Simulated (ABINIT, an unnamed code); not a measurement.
# LiHF2 (C2/m): one GW calculation in two programs, part 2 of 2

At matched settings, how closely do two programs agree for LiHF2 (C2/m)?

ABINIT 10.8.3.22 (patched build) and the unnamed code; PBEsol and many-body steps on it, plane waves. Known limits of the many-body steps: not at the basis limit; coarse k mesh.

So far. Step 3 (Screening, 4×4×2 mesh, 30 bands, screening to 114.3 eV): Local fields lower ε∞ by 4 %. On a Γ-centred mesh this coarse the value itself is usually too large, while a short band sum pulls it down. Step 4 (ABINIT, norm-conserving, Godby-Needs plasmon pole): The gap on the mesh goes from 8.41 eV to 12.64 eV, a correction of +4.23 eV.

**6. ABINIT, norm-conserving, contour deformation**

This step: G0W0 on PBEsol, plane waves, norm-conserving pseudopotentials.

run.abi

```
acell 3*1.0 Angstrom
rprim 
  2.547496000000 -1.534899000000 0.000000000000
  2.547496000000 1.534899000000 0.000000000000
  -2.526944000000 -0.000000000000 4.201520000000
ntypat 3
znucl 3 1 9
natom 4
typat 1 2 3 3
xred 
  0.000000000000 0.000000000000 0.000000000000
  0.000000000000 0.000000000000 0.500000000000
  0.209803000000 0.209803000000 0.750702000000
  0.790197000000 0.790197000000 0.249298000000
pp_dirpath "pseudos"
pseudos "Li.upf, H.upf, F.upf"
ecut 36
ngkpt 4 4 2
nshiftk 1
shiftk 0 0 0
kptopt 1
chksymbreak 0
istwfk *1
occopt 1
irdwfk 1
optdriver 4
nband 30
gwcalctyp 2
ecutsigx 36
symsigma 1
nkptgw 2
kptgw 
  0.0000000000 0.0000000000 0.5000000000
  0.0000000000 0.0000000000 0.0000000000
bdgw 
  8 11
  8 11
ecuteps 4.2
irdscr 1
indata_prefix "in"
outdata_prefix "out"
tmpdata_prefix "tmp"
```

On the command line:

```
$ abinit run.abi > log
```

Numbers of over 12 decimals in the logs are rounded to 6 here.

The program printed:

```text
.Version 10.8.3.22 of ABINIT. v10.8.2 released Aug 2026.

 Symmetries : space group C2/m (# 12); Bravais mC (1-face-center monocl.)
[... echo of the input left out ...]
== DATASET  1 ==================================================================
-   mpi_nproc: 1, omp_nthreads: -1 (-1 if OMP is not activated)

--- !DatasetInfo
iteration_state: {dtset: 1, }
dimensions: {natom: 4, nkpt: 14, mband: 30, nsppol: 1, nspinor: 1, nspden: 1, mpw: 2327, }
cutoff_energies: {ecut:  36.0, pawecutdg:  -1.0, }
electrons: {nelect:   1.80000000E+01, charge:   0.00000000E+00, occopt:   1.00000000E+00, tsmear:   1.00000000E-02, }

 SIGMA: Calculation of the GW corrections

 Based on a program developped by R.W. Godby, V. Olevano, G. Onida, and L. Reining.
 Incorporated in ABINIT by V. Olevano, G.-M. Rignanese, and M. Torrent.
.Using double precision arithmetic ; gwpc =  8

[... cell and pseudopotentials left out ...]
--------------------------------------------------------------------------------

 ==== K-mesh for the wavefunctions ====
 Number of points in the irreducible wedge :    14
[... list of points left out ...]
 Together with  4 symmetry operations and time-reversal symmetry
 yields    32 points in the full Brillouin Zone.

 ==== Q-mesh for screening function ====
 Number of points in the irreducible wedge :    14
[... list of points left out ...]
 Together with  4 symmetry operations and time-reversal symmetry
 yields    32 points in the full Brillouin Zone.

 vcoul_init : cutoff-mode = AUXILIARY_FUNCTION
 q-points for optical limit:   1
     1)      0.000010    0.000020    0.000030
 setmesh: FFT mesh size selected  =    27x   27x   45
          total number of points  =        32805

 Number of electrons calculated from density =   18.0000; Expected =   18.0000
[...]
number of omega for Sigma on real axis              0
 max omega for Sigma on real axis  [eV]           0.00
 zcut for avoiding poles [eV]                     0.10

 EPSILON^-1 parameters (SCR file):
 dimension of the eps^-1 matrix on file             89
 dimension of the eps^-1 matrix used                89
 number of plane-waves for wavefunctions          2327
 number of bands                                    30
 number of q-points in IBZ                          14
 number of frequencies                              24
 number of real frequencies                         16
 number of imag frequencies                          8

 matrix elements of self-energy operator (all in [eV])

 Perturbative Calculation

--- !SelfEnergy_ee
iteration_state: {dtset: 1, }
kpoint     : [   0.000,    0.000,    0.500, ]
spin       : 1
KS_gap     :    9.591
QP_gap     :   14.076
Delta_QP_KS:    4.485
data: !SigmaeeData |
     Band     E0 <VxcDFT>   SigX SigC(E0)      Z dSigC/dE  Sig(E)    E-E0       E
        8  -2.711 -22.449 -30.373   4.909   0.824  -0.213 -24.934  -2.484  -5.196
        8   0.000   0.000   0.000   0.000   0.000   0.000   0.000   0.000   0.000
        9  -2.601 -22.716 -30.636   4.949   0.824  -0.214 -25.163  -2.447  -5.048
[...]
--- !SelfEnergy_ee
iteration_state: {dtset: 1, }
kpoint     : [   0.000,    0.000,    0.000, ]
spin       : 1
KS_gap     :    8.531
QP_gap     :   12.624
Delta_QP_KS:    4.093
data: !SigmaeeData |
     Band     E0 <VxcDFT>   SigX SigC(E0)      Z dSigC/dE  Sig(E)    E-E0       E
[...]
11  10.146  -8.563  -3.435  -2.740   0.897  -0.114  -6.420   2.143  12.290
       11   0.000   0.000   0.000  -0.001   0.000   0.000  -0.001  -0.001  -0.001

== END DATASET(S) ==============================================================
================================================================================

 -outvars: echo values of variables after computation  --------
           etotal      0.0000000000E+00
            nband          30
             nkpt          14
          spgroup          12
 [... the other variables as echoed above ...]

 Calculation completed.
```

Numbers from this step:

| Property | Result |
| --- | --- |
| G0W0 gap on the points computed | 12.62 eV |
| starting gap on the mesh | 8.408 eV |
| k of the valence top | 0, 0, 0 |
| k of the conduction bottom | 0, 0, 0 |
| Z at the valence top | 0.829 |
| Z at the conduction bottom | 0.895 |
| least direct G0W0 gap on the computed points | 12.62 eV |

Against G0W0 in ABINIT (4×4×2 mesh, 30 bands, screening to 114.3 eV, Godby-Needs plasmon pole), the gap moves by −0.011 eV.

**7. The unnamed code, norm-conserving, Godby-Needs plasmon pole**

This step: unnamed code; G0W0 on PBEsol, plane waves, norm-conserving pseudopotentials.

G0W0 replaces the xc potential by the self-energy, built once from these orbitals. Only a window of levels is corrected, while the sums run over the empty bands that the input names.

input.yaml

```yaml
crystal:
  lattice:
    - [2.547496, -1.534899, 0.0]
    - [2.547496, 1.534899, 0.0]
    - [-2.526944, 0.0, 4.20152]
  atoms:
    - { symbol: Li, position: [0.0, 0.0, 0.0] }
    - { symbol: H, position: [0.0, 0.0, 0.5] }
    - { symbol: F, position: [0.209803, 0.209803, 0.750702] }
    - { symbol: F, position: [0.790197, 0.790197, 0.249298] }
kpoints:
  mp_grid: { grid: [4, 4, 2] }
hamiltonian:
  xc: pbesol
  pseudopotentials: { kind: nc, accuracy: standard }
scf:
  occupations: { method: fixed }
gw:
  n_empty_bands: 21
  ecut_chi: 114.29
  qp_bands: [v2, c2]
  qp_kpoints: [[0.0, 0.0, 0.5], [0.0, 0.0, 0.0]]
  screening: { model: godby_needs }
  pair_densities: pseudo
  plasmon_pole_fit_frequency: 27.4839
basis:
  ecutwfc: 979.61
```

On the command line:

```
$ dft run input.yaml --threads 1 --pin off --max-ram 1382MiB --backend cpu --events-out ev --progress --plain --runs-dir out
```

The program printed:

```text
Warning: basis.ecutwfc = 979.61 eV is below the records' recommended 1142.878222 eV, and the density's cutoff is lower with it unless basis.ecutrho_ratio is high enough to keep the records' density cutoff: compare with a run at a higher cutoff
Engine: dft, aarch64-unknown-linux-gnu
Pseudopotentials: kind: nc
Pseudopotential: Li, nc, valence charge 3, recommended cutoff 1006.821291 eV (normal), Li.nc.paw (PseudoDojo's, or run here from an input of PseudoDojo's; its table is named by hamiltonian.pseudopotentials.accuracy)
Pseudopotential: H, nc, valence charge 1, recommended cutoff 979.609905 eV (normal), H.nc.paw (PseudoDojo's, or run here from an input of PseudoDojo's; its table is named by hamiltonian.pseudopotentials.accuracy)
Pseudopotential: F, nc, valence charge 7, recommended cutoff 1142.878222 eV (normal), F.nc.paw (PseudoDojo's, or run here from an input of PseudoDojo's; its table is named by hamiltonian.pseudopotentials.accuracy)
Functional definition: PBEsol
  exchange = pbesol_x
  correlation = pbesol_c
Crystal: 4 atoms, lattice volume = 32.857 Å³
Basis set: ecut = 979.61 eV, 2327 PW (Γ)
Bands: 13, of which v1, the nominal top of the filled ones, is band 9 counted from 1 (8 counted from 0)
Symmetry: 4 space group operations
Space group: C2/m (ITA 12), of the structure as read, at distance tolerance 3.2e-5 Å
k-points: 14 of 32
Non-local potential: Li, projectors of the file, l = 0: 2, l = 1: 2
Non-local potential: H, projectors of the file, l = 0: 2, l = 1: 1
Non-local potential: F, projectors of the file, l = 0: 2, l = 1: 2, l = 2: 1
Initial density: superposition of atomic densities (chi_scale 0.1, normalization cell, long waves kept (reshape's long-wave potential 0.05 eV rms))
Initial wavefunctions: pseudopotential atomic-orbital guess
Functional: x = pbesol(κ = 0.804, μ = 0.123457), c = pbesol(β = 0.046)
SCF iter   1: F=—  HF=-1552.212582 eV  |F-HF|=—  |Δ(HF+E_count)|=         —  Δρ=6.94e-2  dr2=1.35e0  ethr=3.10e-3  ⟨swp⟩=4.0  Hψ=894  notcnv=0  defer=25
preconditioner: auto → none  [insulator: Δε(μ)=8.608 eV  Ē_g=20.860 eV  n_scr=4 (ndim 8)  ℏωp=25.9 eV  f_vac=0.000  ε∞_Penn≈2.5]
SCF iter   2: F=—  HF=-1551.653581 eV  |F-HF|=—  |Δ(HF+E_count)|=   5.59e-1  Δρ=2.95e-2  dr2=1.37e-1  ethr=3.10e-3  ⟨swp⟩=2.9  Hψ=462  notcnv=0  defer=25
SCF iter   3: F=—  HF=-1551.611557 eV  |F-HF|=—  |Δ(HF+E_count)|=   4.20e-2  Δρ=1.03e-2  dr2=2.23e-2  ethr=7.60e-4  ⟨swp⟩=2.1  Hψ=337  notcnv=0  defer=28
SCF iter   4: F=—  HF=-1551.608369 eV  |F-HF|=—  |Δ(HF+E_count)|=   3.19e-3  Δρ=3.05e-3  dr2=8.89e-4  ethr=1.24e-4  ⟨swp⟩=2.6  Hψ=316  notcnv=0  defer=28
SCF iter   5: F=—  HF=-1551.608667 eV  |F-HF|=—  |Δ(HF+E_count)|=   2.98e-4  Δρ=8.15e-4  dr2=4.77e-5  ethr=4.94e-6  ⟨swp⟩=2.6  Hψ=333  notcnv=0  defer=28
SCF iter   6: F=—  HF=-1551.608709 eV  |F-HF|=—  |Δ(HF+E_count)|=   4.19e-5  Δρ=4.64e-5  dr2=2.33e-7  ethr=2.65e-7  ⟨swp⟩=2.1  Hψ=292  notcnv=0  defer=28
SCF iter   7: F=-1551.608709 eV  HF=-1551.608709 eV  |F-HF|=6.35e-9  |Δ(HF+E_count)|=   4.09e-7  Δρ=7.39e-6  dr2=4.41e-9  ethr=5.56e-10  ⟨swp⟩=6.3  Hψ=822  notcnv=0
SCF 1 converged in 7 iterations: F = -1551.608709 eV  dr2 = 4.41e-9
NSCF: frozen V_eff on 14 k-points
G₀W₀ screening: q 1/14
[... further progress lines ...]
NSCF: frozen V_eff on 1 k-points
NSCF: frozen V_eff on 1 k-points
[...]
SCF converged after 7 iterations
Free energy (F): -1551.608709 eV
Harris-Foulkes:  -1551.608709 eV  (|F-HF|=6.35e-9)
Internal energy: -1551.608709 eV  (E = F + TS)
E sigma→0 (E₀):  -1551.608709 eV
Fermi energy:    -1.033827 eV
--- Per-component energies (eV) ---
  E_band       = -196.892261
  E_kinetic    = 1037.121725
  E_local      = -1500.384430  (includes V_loc(G=0)·N_el)
  E_nonlocal   = -268.640535
  E_hartree    = 470.912561
  E_xc         = -350.817677
  E_vxc        = -406.813300  (∫ρ·V_xc dr)
  E_ewald      = -939.800354
  E_smearing   = -0.000000  (= −TS)
  E_closure    = 0.000000  (closes the sum)
  Σ components = -1551.608709   (vs F -1551.608709, Δ=0.00e0)
--- Band table (eV; the first three rows and the last of 14) ---
  k-point 0: bands = [... 5 lower, -1.3525, -1.2745, -1.2425, -1.1570, 7.3739, 11.7128, 16.5774, 17.9604]
  k-point 1: bands = [... 5 lower, -1.5639, -1.4524, -1.1442, -1.0338, 8.5569, 11.2490, 16.0071, 18.1561]
  k-point 2: bands = [... 5 lower, -1.9586, -1.7491, -1.5966, -1.1473, 9.1674, 13.0143, 15.8830, 17.1371]
  k-point 13: bands = [... 5 lower, -2.5765, -1.7498, -1.7409, -1.6907, 11.1172, 13.6686, 15.2563, 16.3861]
--- G₀W₀: ω_p = 27.4839 eV, 32 q-points, 21 empty bands' worth ---
  eigenvalues of the whole cell's RPA ε∞ on this k-mesh (on a slab, of 1 + 4πα/V) = 1.7865, 1.7870, 2.0757; static W/v taken at q = 0 is 0.531708
  GN-PPA: 47732/268057 pairs with Re ω̃² < 0 across q-mesh
    ik  band        ε_KS         Σx   Σc(E_QP)       V_xc       Z   E_QP_lin       E_QP  E_QP is
     0     8     -1.2425   -30.7809     5.5926   -22.5028  0.8312    -3.9702    -3.9279  root
     0     9     -1.1570   -30.8617     5.1504   -23.2996  0.8366    -3.5991    -3.5686  root
     0    10      7.3739    -6.1299    -2.7096   -10.7807  0.8991     9.3265     9.3151  root
     0    11     11.7128    -3.4349    -2.9702    -8.5630  0.9037    13.8865    13.8706  root
     1     8     -1.1442   -30.6703     5.5504   -22.4492  0.8320    -3.8563    -3.8148  root
     1     9     -1.0338   -30.9346     5.5781   -22.7157  0.8316    -3.7146    -3.6746  root
     1    10      8.5569    -5.6932    -2.6902   -10.4358  0.8978    10.6223    10.6093  root
     1    11     11.2490    -6.6708    -2.9036   -11.9367  0.8914    13.6311    13.6113  root
```

The job ended after 5.1 s (1 thread; peak memory 0.26 GiB).

Numbers from this step:

```
G0W0 gap on the points computed : 12.88 eV
starting gap on the mesh        : 8.408 eV
Z at the valence top            : 0.8366
Z at the conduction bottom      : 0.8991
k of the valence top            : 0, 0, 0
k of the conduction bottom      : 0, 0, 0
gap by the linearised equation  : 12.93 eV
```

Against G0W0 in ABINIT (4×4×2 mesh, 30 bands, screening to 114.3 eV, Godby-Needs plasmon pole), the gap moves by +0.249 eV.

**8. The unnamed code, PAW, contour deformation**

This step: G0W0 on PBEsol, plane waves, PAW.

input.yaml, the sections that differ from step 7:

```yaml
hamiltonian:
  xc: pbesol
gw:
  n_empty_bands: 21
  ecut_chi: 114.29
  qp_bands: [v2, c2]
  qp_kpoints: [[0.0, 0.0, 0.5], [0.0, 0.0, 0.0]]
  screening: { model: contour_deformation }
# crystal, kpoints, scf: as in step 7
# basis: removed
```

The program printed:

```text
[...]
Crystal: 4 atoms, lattice volume = 32.857 Å³
Basis set: ecut = 420 eV, 637 PW (Γ)
Bands: 13, of which v1, the nominal top of the filled ones, is band 9 counted from 1 (8 counted from 0)
Symmetry: 4 space group operations
[...]
k-points: 14 of 32
[...]
SCF iter   1: F=—  HF=-1823.306454 eV  |F-HF|=—  |Δ(HF+E_count)|=         —  Δρ=1.21e-2  dr2=2.78e-2  ethr=1.77e-3  ⟨swp⟩=4.0  Hψ=890  notcnv=0  defer=21
[...]
SCF iter   6: F=-1823.298003 eV  HF=-1823.298003 eV  |F-HF|=3.86e-10  |Δ(HF+E_count)|=   2.05e-7  Δρ=1.31e-6  dr2=3.02e-10  ethr=3.29e-10  ⟨swp⟩=3.1  Hψ=775  notcnv=0
SCF 1 converged in 6 iterations: F = -1823.298003 eV  dr2 = 3.02e-10
[...]
NSCF: frozen V_eff on 14 k-points
G₀W₀ screening: q 1/14
[... further progress lines ...]
[...]
SCF converged after 6 iterations
Free energy (F): -1823.298003 eV
[...]
Internal energy: -1823.298003 eV  (E = F + TS)
E sigma→0 (E₀):  -1823.298003 eV
Fermi energy:    -0.997795 eV
[...]
--- Band table (eV; the first three rows and the last of 14) ---
  k-point 0: bands = [... 5 lower, -1.3160, -1.2304, -1.2066, -1.0822, 7.3909, 11.7206, 16.6184, 17.9605]
  k-point 1: bands = [... 5 lower, -1.5281, -1.4123, -1.1089, -0.9978, 8.5793, 11.2683, 16.0431, 18.1562]
  k-point 2: bands = [... 5 lower, -1.9276, -1.7132, -1.5297, -1.1095, 9.1908, 13.0272, 15.9120, 17.1413]
  k-point 13: bands = [... 5 lower, -2.5497, -1.7083, -1.6842, -1.6563, 11.1333, 13.6899, 15.2840, 16.4181]
--- G₀W₀: contour deformation, 5 samples at zero and on the imaginary axis and 1 off it, 32 q-points, 21 empty bands' worth ---
[...]
0     8     -1.2066   -32.0369     5.7402   -23.7746  0.8194    -3.7801    -3.7287  root
     0     9     -1.0822   -32.1338     5.1910   -24.7266  0.8271    -3.3331    -3.2984  root
     0    10      7.3909    -6.9447    -2.7212   -11.6952  0.8947     9.4376     9.4203  root
     0    11     11.7206    -3.6636    -2.9940    -8.8381  0.8977    13.9243    13.9012  root
     1     8     -1.1089   -31.9259     5.6963   -23.7207  0.8202    -3.6682    -3.6177  root
     1     9     -0.9978   -32.2164     5.7238   -24.0136  0.8200    -3.5256    -3.4767  root
     1    10      8.5793    -6.2772    -2.7021   -11.0910  0.8925    10.7107    10.6910  root
     1    11     11.2683    -7.6050    -2.9216   -12.9040  0.8845    13.6753    13.6458  root
```

The job ended after 2.2 s (1 thread; peak memory 0.25 GiB).

Numbers from this step:

* G0W0 gap on the points computed: 12.72 eV
* starting gap on the mesh: 8.389 eV
* Z at the valence top: 0.8271
* Z at the conduction bottom: 0.8947
* k of the valence top: 0, 0, 0
* k of the conduction bottom: 0, 0, 0
* gap by the linearised equation: 12.77 eV

Against G0W0 in ABINIT (4×4×2 mesh, 30 bands, screening to 114.3 eV, contour deformation), the gap moves by +0.095 eV.

**9. The unnamed code, norm-conserving, contour deformation**

This step: G0W0 on PBEsol, plane waves, norm-conserving pseudopotentials.

Edit input.yaml of step 8 so:

```diff
@@ -14,2 +14,3 @@
   xc: pbesol
+  pseudopotentials: { kind: nc, accuracy: standard }
 scf:
@@ -22 +23,4 @@
   screening: { model: contour_deformation }
+  pair_densities: pseudo
+basis:
+  ecutwfc: 979.61
```

The program printed:

```text
[...]
Crystal: 4 atoms, lattice volume = 32.857 Å³
Basis set: ecut = 979.61 eV, 2327 PW (Γ)
Bands: 13, of which v1, the nominal top of the filled ones, is band 9 counted from 1 (8 counted from 0)
Symmetry: 4 space group operations
[...]
k-points: 14 of 32
[...]
0    10      7.3739    -6.1299    -2.7139   -10.7807  0.8950     9.3264     9.3108  root
     0    11     11.7128    -3.4349    -2.9831    -8.5630  0.8981    13.8800    13.8578  root
     1     8     -1.1442   -30.6703     5.5851   -22.4492  0.8237    -3.8358    -3.7802  root
     1     9     -1.0338   -30.9346     5.6108   -22.7157  0.8235    -3.6960    -3.6419  root
     1    10      8.5569    -5.6932    -2.6985   -10.4358  0.8932    10.6192    10.6010  root
     1    11     11.2490    -6.6708    -2.9236   -11.9367  0.8853    13.6198    13.5913  root
[key lines of the parts left out:]
SCF converged after 7 iterations
Free energy (F): -1551.608709 eV
Fermi energy:    -1.033827 eV
```

Run time: 5.2 s. Hardware: 1 thread; peak memory 0.25 GiB.

Numbers from this step:

| Quantity | Value |
| --- | --- |
| G0W0 gap on the points computed | 12.86 eV |
| starting gap on the mesh | 8.408 eV |
| k of the valence top | 0, 0, 0 |
| k of the conduction bottom | 0, 0, 0 |
| gap by the linearised equation | 12.91 eV |

Against G0W0 in ABINIT (4×4×2 mesh, 30 bands, screening to 114.3 eV, contour deformation), the gap moves by +0.233 eV.

**10. The runs together**

Times are wall times on the hardware named with each run, good to a factor of about two.

| run | mesh | bands | screening cutoff (eV) | DFT gap (eV) | gap on the mesh (eV) | direct (eV) | ε∞ used | time |
| --- | --- | --- | --- | --- | --- | --- | --- | --- |
| ABINIT, norm-conserving, Godby-Needs plasmon pole | 4×4×2 | 30 | 114.3 | 8.408 | 12.635 | 12.635 | 2.05 | - |
| ABINIT, norm-conserving, contour deformation | 4×4×2 | 30 | 114.3 | 8.408 | 12.624 | 12.624 | 2.05 | - |
| unnamed code, norm-conserving, Godby-Needs plasmon pole | 4×4×2 | 30 | 114.29 | 8.408 | 12.884 | - | 1.88 | 5.1 s |
| unnamed code, PAW, contour deformation | 4×4×2 | 30 | 114.29 | 8.389 | 12.719 | - | 1.89 | 2.2 s |
| unnamed code, norm-conserving, contour deformation | 4×4×2 | 30 | 114.29 | 8.408 | 12.857 | - | 1.88 | 5.2 s |

**11. Summary of results**

```
ABINIT, norm-conserving, Godby-Needs plasmon pole : 12.635 eV
ABINIT, norm-conserving, contour deformation      : 12.624 eV
unnamed code, norm-conserving, Godby-Needs plasmon pole : 12.884 eV
unnamed code, PAW, contour deformation                  : 12.719 eV
unnamed code, norm-conserving, contour deformation      : 12.857 eV
known limits                                      : not at the basis limit; coarse k mesh
```

unnamed code, norm-conserving, Godby-Needs plasmon pole lies +0.249 eV from ABINIT, norm-conserving, Godby-Needs plasmon pole; the starts differ by −0.0003 eV and the shifts by +0.249 eV. The unnamed code solves the quasiparticle equation for its root while ABINIT linearises it; linearised, the unnamed code gives 12.926 eV, +0.291 eV from ABINIT. The unnamed code, PAW, contour deformation lies +0.095 eV from ABINIT, norm-conserving, contour deformation; the starts differ by −0.019 eV and the shifts by +0.114 eV. The unnamed code solves the quasiparticle equation for its root while ABINIT linearises it; linearised, the unnamed code gives 12.771 eV, +0.147 eV from ABINIT. The unnamed code, norm-conserving, contour deformation lies +0.233 eV from ABINIT, norm-conserving, contour deformation; the starts differ by −0.0003 eV and the shifts by +0.234 eV. The unnamed code solves the quasiparticle equation for its root while ABINIT linearises it; linearised, the unnamed code gives 12.914 eV, +0.290 eV from ABINIT. Rows with PAW differ in potentials and in the treatment of core-valence exchange; only pairs with norm-conserving files and the same frequency model test the programs themselves. The unnamed code builds its density on the GW mesh itself and its time holds the whole chain; ABINIT read a density from a denser mesh. Bands and cutoff are finite, so the gap is not at the basis limit. The miss can reach some tenths of an eV and take either sign; the mesh is an error of its own. In the G0W0 runs levels were corrected at 2 k points alone, so a gap called «on the mesh» is the least over those, and an edge elsewhere would be missed. The 4×4×2 mesh is coarse for this cell (its supercell is 10 Å along the shortest edge). The RPA ε∞ on it, from the PBEsol start, is 1.79 and 2.08; such meshes misread the long-range screening, most where the gap is narrow.

[Paths, hosts, dates, memory and timing lines, banners, echoed tables and standing remarks are left out of the program output.]

[Logs are printed without paths, hosts, clocks, repeated set-up lines and the standing remarks that a program may print on its own settings, such as how far it seeks lower states.]

[Runs of the session that timed out or met a known fault of the program may be left out.]

[Hosts, paths, dates, database ids (printed as entryN), source tags and the programs' standing remarks are cut or masked in the printed files.]

[G0W0 gaps are taken among the corrected bands and points alone; a level outside them can change the order at an edge.]

[Where the unnamed code stands beside ABINIT at settings called matched, ABINIT's density can come from a denser mesh and the files from another edition; pairs whose starting gaps differed by over 0.03 eV were left out, so agreement reads better than it is.]
